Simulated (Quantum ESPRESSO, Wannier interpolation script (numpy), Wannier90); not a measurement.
# Fe3Ge: anomalous Hall and Nernst conductivities from Wannier functions, part 3 of 3

Aim: the intrinsic anomalous Hall and Nernst conductivities of Fe3Ge, and how far they are converged.

Quantum ESPRESSO and Wannier90; PBE, plane waves, spinors with spin–orbit coupling; Wannier interpolation.

So far. Step 2 (Self-consistent run): The run ends ferromagnetic, in the typed pattern.

**9. Sums over the zone**

Level of this step: Wannier interpolation of PBE plane-wave DFT on spinors with spin-orbit coupling, PseudoDojo norm-conserving fully relativistic potentials; rigid bands, intrinsic parts; majority spin along the axis (Wannier interpolation script (numpy)).

Now the model is summed over the zone. Several meshes show the convergence; the finer ones use the symmetry of the state to skip equivalent points.

A script takes Wannier90's subspace and gauge as they are, with no iterations of its own, and reads the exact spin matrices. Pairs of states closer than 0.02 eV are damped in the spin and orbital sums (the key broadening serves the optics alone). Meshes are rounded to multiples of the Wannier mesh, and the results are averaged over the point group, which imposes its zeros and equalities. Vectors are given as (σ_yz, σ_zx, σ_xy). The axis is that of the majority spin, which the programs print as a positive magnetization (up less down electrons); the magnetic moment of electrons points against their spin, so papers that count along it give the other sign.

The input, berry.in:

```
seed = w
model = wannier90
reduce_mesh = true
fermi_energy = 18.72420
temperature = 300
threads = 4
electrons = 28
moments = 0.000 0.000 2.570  0.000 -0.000 1.730  0.000 -0.000 1.730  0.000 0.000 -0.063
meshes = 20 20 20  44 44 44  64 64 64
outer_window = 6.58 62.08
frozen_window = 6.58 21.72
broadening = 0.05
plane = -0.5 -0.5 -0.0  1 0 0  0 1 0
plane_points = 61
node_window = 0.2
node_mesh = 10
```

Command:

```bash
python berry.py berry.in
```

What it wrote:

```text
Wannier interpolation of Berry-phase quantities

 bands 126, functions 62, k-points 64 (4 4 4), neighbours 8
 states in the outer window: 109 to 123; frozen: 34 to 38
 subspace: Omega_I = 37.9948 A^2 [...]; least singular value of the projections 2.63e-01; [...]; share on the trial orbitals 0.9723
 total spread 46.8608 A^2
   n      centre (A)                     spread (A^2)
   1    2.2932    3.0787    2.8102     0.8998
   2    2.2189    2.8795    2.8795     0.8970
   3    2.8295    2.9169    3.4989     0.8855
   4    2.8722    2.8781    2.2180     0.8959
   5    3.5058    2.9636    2.8800     0.8867
   6    3.5329    2.8738    2.8735     0.8965
[...]
sums are averaged over 16 operations of the point group (8 with time reversal)
 Fermi level of the model for 28 electrons at 300 K: 18.7149 eV (-9 meV from the typed one)
 model ready after 16 s

 anomalous Hall conductivity at the Fermi level (S/cm)
   mesh            T = 0: yz          zx          xy    |  T: yz          zx          xy       seconds   points summed
   20   20   20          0.0         0.0      -377.9  |         0.0         0.0      -390.2      17.0      8000
   44   44   44          0.0         0.0      -489.5  |         0.0         0.0      -449.1      16.9      8064
   64   64   64          0.0         0.0      -440.6  |         0.0         0.0      -392.8      46.3     22336
 mesh 20 20 20: spin Hall z:xy x:yz y:zx      15.6    -123.9      64.0; orbital    1604.6    1635.2    1619.5; Nernst   0.000   0.000  -0.337
 mesh 44 44 44: spin Hall z:xy x:yz y:zx       0.9     -84.8      70.3; orbital    1607.8    1626.1    1608.3; Nernst   0.000   0.000  -0.744
 mesh 64 64 64: spin Hall z:xy x:yz y:zx       1.3     -85.7      64.4; orbital    1598.7    1618.4    1603.1; Nernst   0.000   0.000  -0.273
 largest part removed by the averaging on the shifted mesh 20 20 20 (noise of model and mesh): ahc 38, shc 85, ohc 26

 at the Fermi level, T = 300 K: states below 28.000, density of states 3.388 /eV a cell
 anomalous Nernst conductivity yz zx xy (A/(m K)):     0.000     0.000    -0.273
 plasma energies xx yy zz (eV):    4.950    4.950    4.956
 spin moment of the model (muB):    0.000    0.000    5.995
 orbital moment about the atoms (muB):   0.0000   0.0000   0.1730
 spin Hall conductivity ((hbar/e) S/cm); rows current, columns field
   x         0.0        0.0        0.0
             0.0        0.0      -85.7
             0.0      -64.4        0.0
   y         0.0        0.0       85.7
             0.0        0.0        0.0
            64.4        0.0        0.0
   z         0.0        1.3        0.0
            -1.3        0.0        0.0
             0.0        0.0        0.0
 orbital (atom-centred) Hall conductivity ((hbar/e) S/cm); rows current, columns field
   x         0.0        0.0        0.0
             0.0        0.0     1618.4
             0.0    -1603.1        0.0
   y         0.0        0.0    -1618.4
             0.0        0.0        0.0
          1603.1        0.0        0.0
   z         0.0     1598.7        0.0
         -1598.7        0.0        0.0
             0.0        0.0        0.0
[...]
curvature map on 61 x 61 points: largest |Omega| x y z (A^2)     1673.0     1695.9     1685.7

 touching points of neighbouring bands within 0.2 eV: 40 found (25 s; the search isn't exhaustive)
    k (fractional)              lower band  E-EF (eV)  Chern number
   0.0095   0.2473   0.2576       26      -0.067 line or unresolved
  -0.0107   0.3359  -0.3428       29      -0.077 line or unresolved
   0.2440   0.0103   0.2542       26      -0.053 line or unresolved
   0.0279   0.4230   0.4029       28      -0.118 line or unresolved
   0.0100  -0.3359   0.3426       29      -0.077 line or unresolved
  -0.3361   0.0083   0.3423       29      -0.077 line or unresolved
  -0.2519   0.0099  -0.2414       26      -0.080 line or unresolved
   0.3216  -0.3530  -0.0331       29      -0.075 line or unresolved
   0.3334  -0.0129  -0.3449       29      -0.077 line or unresolved
  -0.3383   0.3397   0.0028       29      -0.078 line or unresolved
   0.2373  -0.4602   0.3020       28      -0.022 line or unresolved
  -0.4620   0.2347   0.3033       28      -0.012 line or unresolved
  -0.0438   0.4028   0.3521       29      -0.090 line or unresolved
   0.3610   0.3110  -0.3269       29      -0.074 line or unresolved
   0.4006   0.0373   0.4303       29      -0.080 line or unresolved
   0.3341  -0.3203   0.3432       29      -0.080 line or unresolved
  -0.3208   0.3367   0.3475       29      -0.079 line or unresolved
  -0.3645  -0.3658  -0.3698       28      -0.062       -1
  -0.1912   0.0014   0.3120       28      -0.086 line or unresolved
   0.0015  -0.1933   0.3117       28      -0.088 line or unresolved
   0.3950  -0.0571   0.3465       29      -0.086 line or unresolved
  -0.0016   0.3107  -0.1897       28      -0.084 line or unresolved
   0.3102  -0.0017  -0.1943       28      -0.087 line or unresolved
   0.3643   0.3656   0.3694       28      -0.061       +1
   0.4116   0.3928   0.0128       29      -0.080 line or unresolved
  -0.4035  -0.3860   0.0035       29      -0.085 line or unresolved
  -0.0620  -0.4032  -0.4577       29      -0.086 line or unresolved
  -0.3997  -0.0487  -0.4473       29      -0.090 line or unresolved
   0.4384   0.2202   0.2204       27       0.045 line or unresolved
   0.2173   0.4390   0.2172       27       0.044 line or unresolved
  -0.2212  -0.4394  -0.2211       27       0.044 line or unresolved
  -0.4383  -0.2171  -0.2172       27       0.045 line or unresolved
   0.1326   0.1327   0.4588       27      -0.089       +1
  -0.0098   0.2549   0.2444       26      -0.090 line or unresolved
  -0.3256  -0.3256  -0.4602       27      -0.092       +1
   0.3430   0.3330  -0.3195       29      -0.082 line or unresolved
   0.0002   0.2206  -0.2184       27       0.044 line or unresolved
  -0.1320  -0.1319  -0.4582       27      -0.090       -1
   0.2191   0.0000  -0.2201       27       0.044 line or unresolved
  -0.0001  -0.2189   0.2201       27       0.044 line or unresolved

 done after 134 s
```

Run time: 2.2 min. Hardware: 4 threads of Intel Xeon 6975P-C (Granite Rapids), shared host; peak memory 1 GiB.

The model follows the run's bands within 1.5 eV of the Fermi energy to 8.3 meV r.m.s. and 70 meV at worst, inside the 50 and 400 meV that were set as limits.

On the meshes from coarse to fine the Hall conductivity along the spin axis at 300 K reads -390, -449 and -393 S/cm. The last step changes it by about 14 %, so the sum is not converged.

On the meshes from coarse to fine the spin Hall component z:xy at 300 K reads 16, 1 and 1 (hbar/e) S/cm. The value is small.

T = 300 K, mesh [64, 64, 64]. Table of anomalous Hall conductivity, xy by shift of the Fermi energy, zero at the neutral filling:

```csv
shift of the Fermi energy (eV),"anomalous Hall conductivity, xy (S/cm)"
-1.50,80.3
-1.35,-662
-1.20,-395
-1.05,-98.4
-0.95,127
-0.80,-514
-0.65,-1767
-0.50,-1156
-0.35,-1286
-0.20,-575
-0.05,-398
0.00,-393
0.05,-355
0.20,-139
0.35,-143
0.50,-105
0.65,-56.1
0.80,-90.2
0.95,11.6
1.05,426
1.20,627
1.35,517
1.50,1293
```

T = 300 K, mesh [64, 64, 64]. Table of spin Hall conductivity, z:xy by shift of the Fermi energy, zero at the neutral filling:

```csv
shift of the Fermi energy (eV),"spin Hall conductivity, z:xy ((hbar/e) S/cm)"
-1.50,-227
-1.35,-86.8
-1.20,-15.2
-1.05,-130
-0.95,-73.2
-0.80,-139
-0.65,328
-0.50,209
-0.35,-371
-0.20,-50.9
-0.05,9.3
0.00,1.3
0.05,6.2
0.20,62.5
0.35,101
0.50,102
0.65,59.1
0.80,21.9
0.95,-143
1.05,-239
1.20,74.8
1.35,3.6
1.50,342
```

Sign(Ω) log10(1 + |Ω|/Å²), Ω along z of the filled states over k along [1.0, 0.0, 0.0] and k along [0.0, 1.0, 0.0].

Ten even steps from '_' (-1.07) to '@' (1.30), each cell a mean:
```
::--====++**++++++++==================++++++++++**====--::::
--====++++++++++====================++++++++++======--------
====++++++==--==================++++++++++++++====--::----==
++++++++================----**@@##++++++++==========----==++
++++++--==========**%%##%%####**--::::--++==============++++
++++==========++%%%%++++++****++==--::::::--++======++++++++
++==========++%%++====++++++================::====++++++++++
============@@++============================::::++++++++++++
==========++%%++++++========================::__==++++++====
==========++****++==========================--..==**++======
========--@@##**==============================++####========
========####++==============================**##@@--========
======++**==..--==========================++****++==========
====++++++==__::========================++++++%%++==========
++++++++++++::::============================++@@============
++++++++======::================++++++====++@@++==========++
++++==========++--::::::--==++****++++++%%%%++==========++++
++================++--::::--**####%%##%%**==========--++++++
++==----==========++++++++##@@**====================++++++++
==----::::====++++++++++++++==================--==++++++====
--------======++++++++++====================++++**++++====--
::----====**++++++++++==================++++++++**++====--::
```
Columns: k along [1.0, 0.0, 0.0] from -0.5 to 0.5; rows upwards: k along [0.0, 1.0, 0.0] from -0.5 to 0.5.

Touching points found near the Fermi energy:

```csv
k1,k2,k3,lower band of the model,E - EF (eV),Chern number (0: line or unresolved)
0.0095,0.2473,0.2576,26,-0.067,0
-0.0107,0.3359,-0.3428,29,-0.077,0
0.244,0.0103,0.2542,26,-0.053,0
0.0279,0.423,0.4029,28,-0.118,0
0.01,-0.3359,0.3426,29,-0.077,0
-0.3361,0.0083,0.3423,29,-0.077,0
-0.2519,0.0099,-0.2414,26,-0.08,0
0.3216,-0.353,-0.0331,29,-0.075,0
0.3334,-0.0129,-0.3449,29,-0.077,0
-0.3383,0.3397,0.0028,29,-0.078,0
0.2373,-0.4602,0.302,28,-0.022,0
-0.462,0.2347,0.3033,28,-0.012,0
-0.0438,0.4028,0.3521,29,-0.09,0
0.361,0.311,-0.3269,29,-0.074,0
0.4006,0.0373,0.4303,29,-0.08,0
0.3341,-0.3203,0.3432,29,-0.08,0
-0.3208,0.3367,0.3475,29,-0.079,0
-0.3645,-0.3658,-0.3698,28,-0.062,-1
-0.1912,0.0014,0.312,28,-0.086,0
0.0015,-0.1933,0.3117,28,-0.088,0
0.395,-0.0571,0.3465,29,-0.086,0
-0.0016,0.3107,-0.1897,28,-0.084,0
0.3102,-0.0017,-0.1943,28,-0.087,0
0.3643,0.3656,0.3694,28,-0.061,1
0.4116,0.3928,0.0128,29,-0.08,0
-0.4035,-0.386,0.0035,29,-0.085,0
-0.062,-0.4032,-0.4577,29,-0.086,0
-0.3997,-0.0487,-0.4473,29,-0.09,0
0.4384,0.2202,0.2204,27,0.045,0
0.2173,0.439,0.2172,27,0.044,0
-0.2212,-0.4394,-0.2211,27,0.044,0
-0.4383,-0.2171,-0.2172,27,0.045,0
0.1326,0.1327,0.4588,27,-0.089,1
-0.0098,0.2549,0.2444,26,-0.09,0
-0.3256,-0.3256,-0.4602,27,-0.092,1
0.343,0.333,-0.3195,29,-0.082,0
2.00e-4,0.2206,-0.2184,27,0.044,0
-0.132,-0.1319,-0.4582,27,-0.09,-1
0.2191,0,-0.2201,27,0.044,0
-1.00e-4,-0.2189,0.2201,27,0.044,0
```

**10. Spin Hall conductivity by postw90**

postw90 gives one component by its own formula, as a check of size and sign.

The input, w.win:

```
(the same file with)
berry = true
berry_task = shc
shc_method = qiao
berry_kmesh = 12 12 12
shc_alpha = 1
shc_beta = 2
shc_gamma = 3
kubo_adpt_smr = false
kubo_smr_fixed_en_width = 0.1
fermi_energy_min = 17.7242
fermi_energy_max = 19.7242
fermi_energy_step = 0.1
```

Command:

```bash
OMP_NUM_THREADS=1 mpirun -n 4 postw90.x w > shc.out
```

What it wrote:

```text
[excerpt: banners, tables of k-points and intermediate centres left out]
                                    SYSTEM
                                    ------
                              Lattice Vectors (Ang)
                    a_1     0.000000   2.875585   2.875585
                    a_2     2.875585   0.000000   2.875585
                    a_3     2.875585   2.875585   0.000000
                   Unit Cell Volume:      47.55638  (Ang^3)
                        Reciprocal-Space Vectors (Ang^-1)
                    b_1    -1.092505   1.092505   1.092505
                    b_2     1.092505  -1.092505   1.092505
                    b_3     1.092505   1.092505  -1.092505
 *----------------------------------------------------------------------------*
 |   Site       Fractional Coordinate          Cartesian Coordinate (Ang)     |
 +----------------------------------------------------------------------------+
 | fe   1   0.50000   0.50000   0.50000   |    2.87559   2.87559   2.87559    |
 | fe   2   0.25000   0.25000   0.25000   |    1.43779   1.43779   1.43779    |
 | fe   3   0.75000   0.75000   0.75000   |    4.31338   4.31338   4.31338    |
 | ge   1   0.00000   0.00000   0.00000   |    0.00000   0.00000   0.00000    |
 *----------------------------------------------------------------------------*
 *-------------------------------- POSTW90 -----------------------------------*
 |  Number of Wannier Functions               :                62             |
 |  Number of electrons per state             :                 1             |
 |  Scissor shift applied to conduction bands :             0.000             |
 |  Number of valence bands                   :       not defined             |
 |  Fermi energy     :      21 steps from   17.724 to   19.724 eV             |
[... cut ...]
 | Completeness relation is fully satisfied [Eq. (B1), PRB 56, 12847 (1997)]  |
 +----------------------------------------------------------------------------+
 |                  b_k Vectors (Ang^-1) and Weights (Ang^2)                  |
 |                  ----------------------------------------                  |
 |            No.         b_k(x)      b_k(y)      b_k(z)        w_b           |
 |            ---        --------------------------------     --------        |
 +----------------------------------------------------------------------------+
 |                           b_k Directions (Ang^-1)                          |
 |                           -----------------------                          |
 |            No.           x           y           z                         |
 |            ---        --------------------------------                     |
 +----------------------------------------------------------------------------+
 Reading restart information from file w.chk :
 written on   at 21:53:11 ... done
 Reading overlaps from w.mmn in get_AA_R
 Computed and read Wannier centres different. This can happen for guiding_centres=T
 Reading spin matrices from w.spn in get_SS_R : Created
 Reading spin matrices from w.spn in get_SHC_R : Created
 Reading overlaps from w.mmn in get_SHC_R
 Properties calculated in module  b e r r y
   * Spin Hall Conductivity
     Qiao's SHC (Phys.Rev.B 98.214402)
     Fermi energy scan
 Calculation started
   k-points       wall      diff
 Interpolation grid: 12 12 12
 Using fixed smearing
       fixed smearing width    0.100 eV
 Output data files related to Spin Hall conductivity:
   * w-shc-fermiscan.dat
 All done: postw90 exiting
```

T = 0 K, mesh [12, 12, 12]. Spin Hall conductivity, z:xy against shift of the Fermi energy, zero at the Fermi energy typed for the model:

```csv
shift of the Fermi energy (eV),"spin Hall conductivity, z:xy ((hbar/e) S/cm)"
-1.000,-73.2
-0.900,-53.3
-0.800,-149
-0.700,41.7
-0.600,500
-0.500,-15.3
-0.400,-218
-0.300,-251
-0.200,-41.5
-0.100,-8.5
0.000,-2.1
0.100,10
0.200,46.6
0.300,53.4
0.400,53.6
0.500,55.9
0.600,27
0.700,16.2
0.800,2.2
0.900,-53.6
1.000,-154
```

The scan is centred on the Fermi energy typed for the model. At zero temperature and on this coarse mesh it is a rough check: at zero shift it gives -2.1, and the dense sum at 300 K gave 1.3 for this component. The two also damp close pairs of states differently (0.1 and 0.02 eV), which matters where spin–orbit splittings are that small.

**11. Summary of results**

| Item | Value |
| --- | --- |
| state | ferromagnetic |
| anomalous Hall conductivity at 300 K (yz, zx, xy) | 0, 0, -393 S/cm |
| anomalous Nernst conductivity at 300 K | 0, 0, -0.27 A/(m K), in doubt |
| spin Hall conductivity z:xy (spin:current,field) at 300 K | 1 (hbar/e) S/cm |
| Wannier functions | 62, miss along the path 8.3 meV r.m.s. near the Fermi energy |

What this shows: At 300 K the intrinsic Hall conductivity along the spin axis is -393 S/cm (in doubt, see below). The spin Hall conductivity z:xy is 1 (hbar/e) S/cm (in doubt, see below). In doubt: the Hall value (not converged in the mesh), the Nernst value (not converged in the mesh; not checked against a second model) and the spin Hall value (on the coarsest mesh the averaging over the point group removed a part that isn't small against it). A shift of the Fermi energy by ±0.1 eV moves the largest component between -419 and -265 S/cm. The curvature is concentrated in small spots (up to 1686 Å² on the map), which is why the sums need dense meshes. The search found 5 touching points with a Chern number within 0.2 eV of the Fermi energy; their charges sum to +1, so the list is not whole. In the results only the spin Hall component with the spin along the moments is given; where spin–orbit splittings are small, it also hangs on the damping of close pairs (0.02 eV here). Only the intrinsic part is computed; wherever there are carriers, scattering adds side-jump and skew parts of either sign. The typed magnetic state was kept; it was not shown to be the lowest, and a real sample may order otherwise. The cell comes from a database of computed structures and need not be a phase that has been made.

[Logs and program files are shortened in this print: banners, set-up blocks, solver, clock and traceback lines can be left out without a mark of their own.]

[Logs are printed without paths, hosts, clocks, repeated set-up lines and the standing remarks that a program may print on its own settings, such as how far it seeks lower states.]

[Hosts, paths, dates, database ids (printed as entryN), source tags and the programs' standing remarks are cut or masked in the printed files.]

[Where a cell is said to come from a database of computed structures, the database is the Materials Project.]

[Lattice constants of own cells that a recipe calls measured were typed without a cited source.]

[This study's Quantum ESPRESSO runs used version 7.5.]
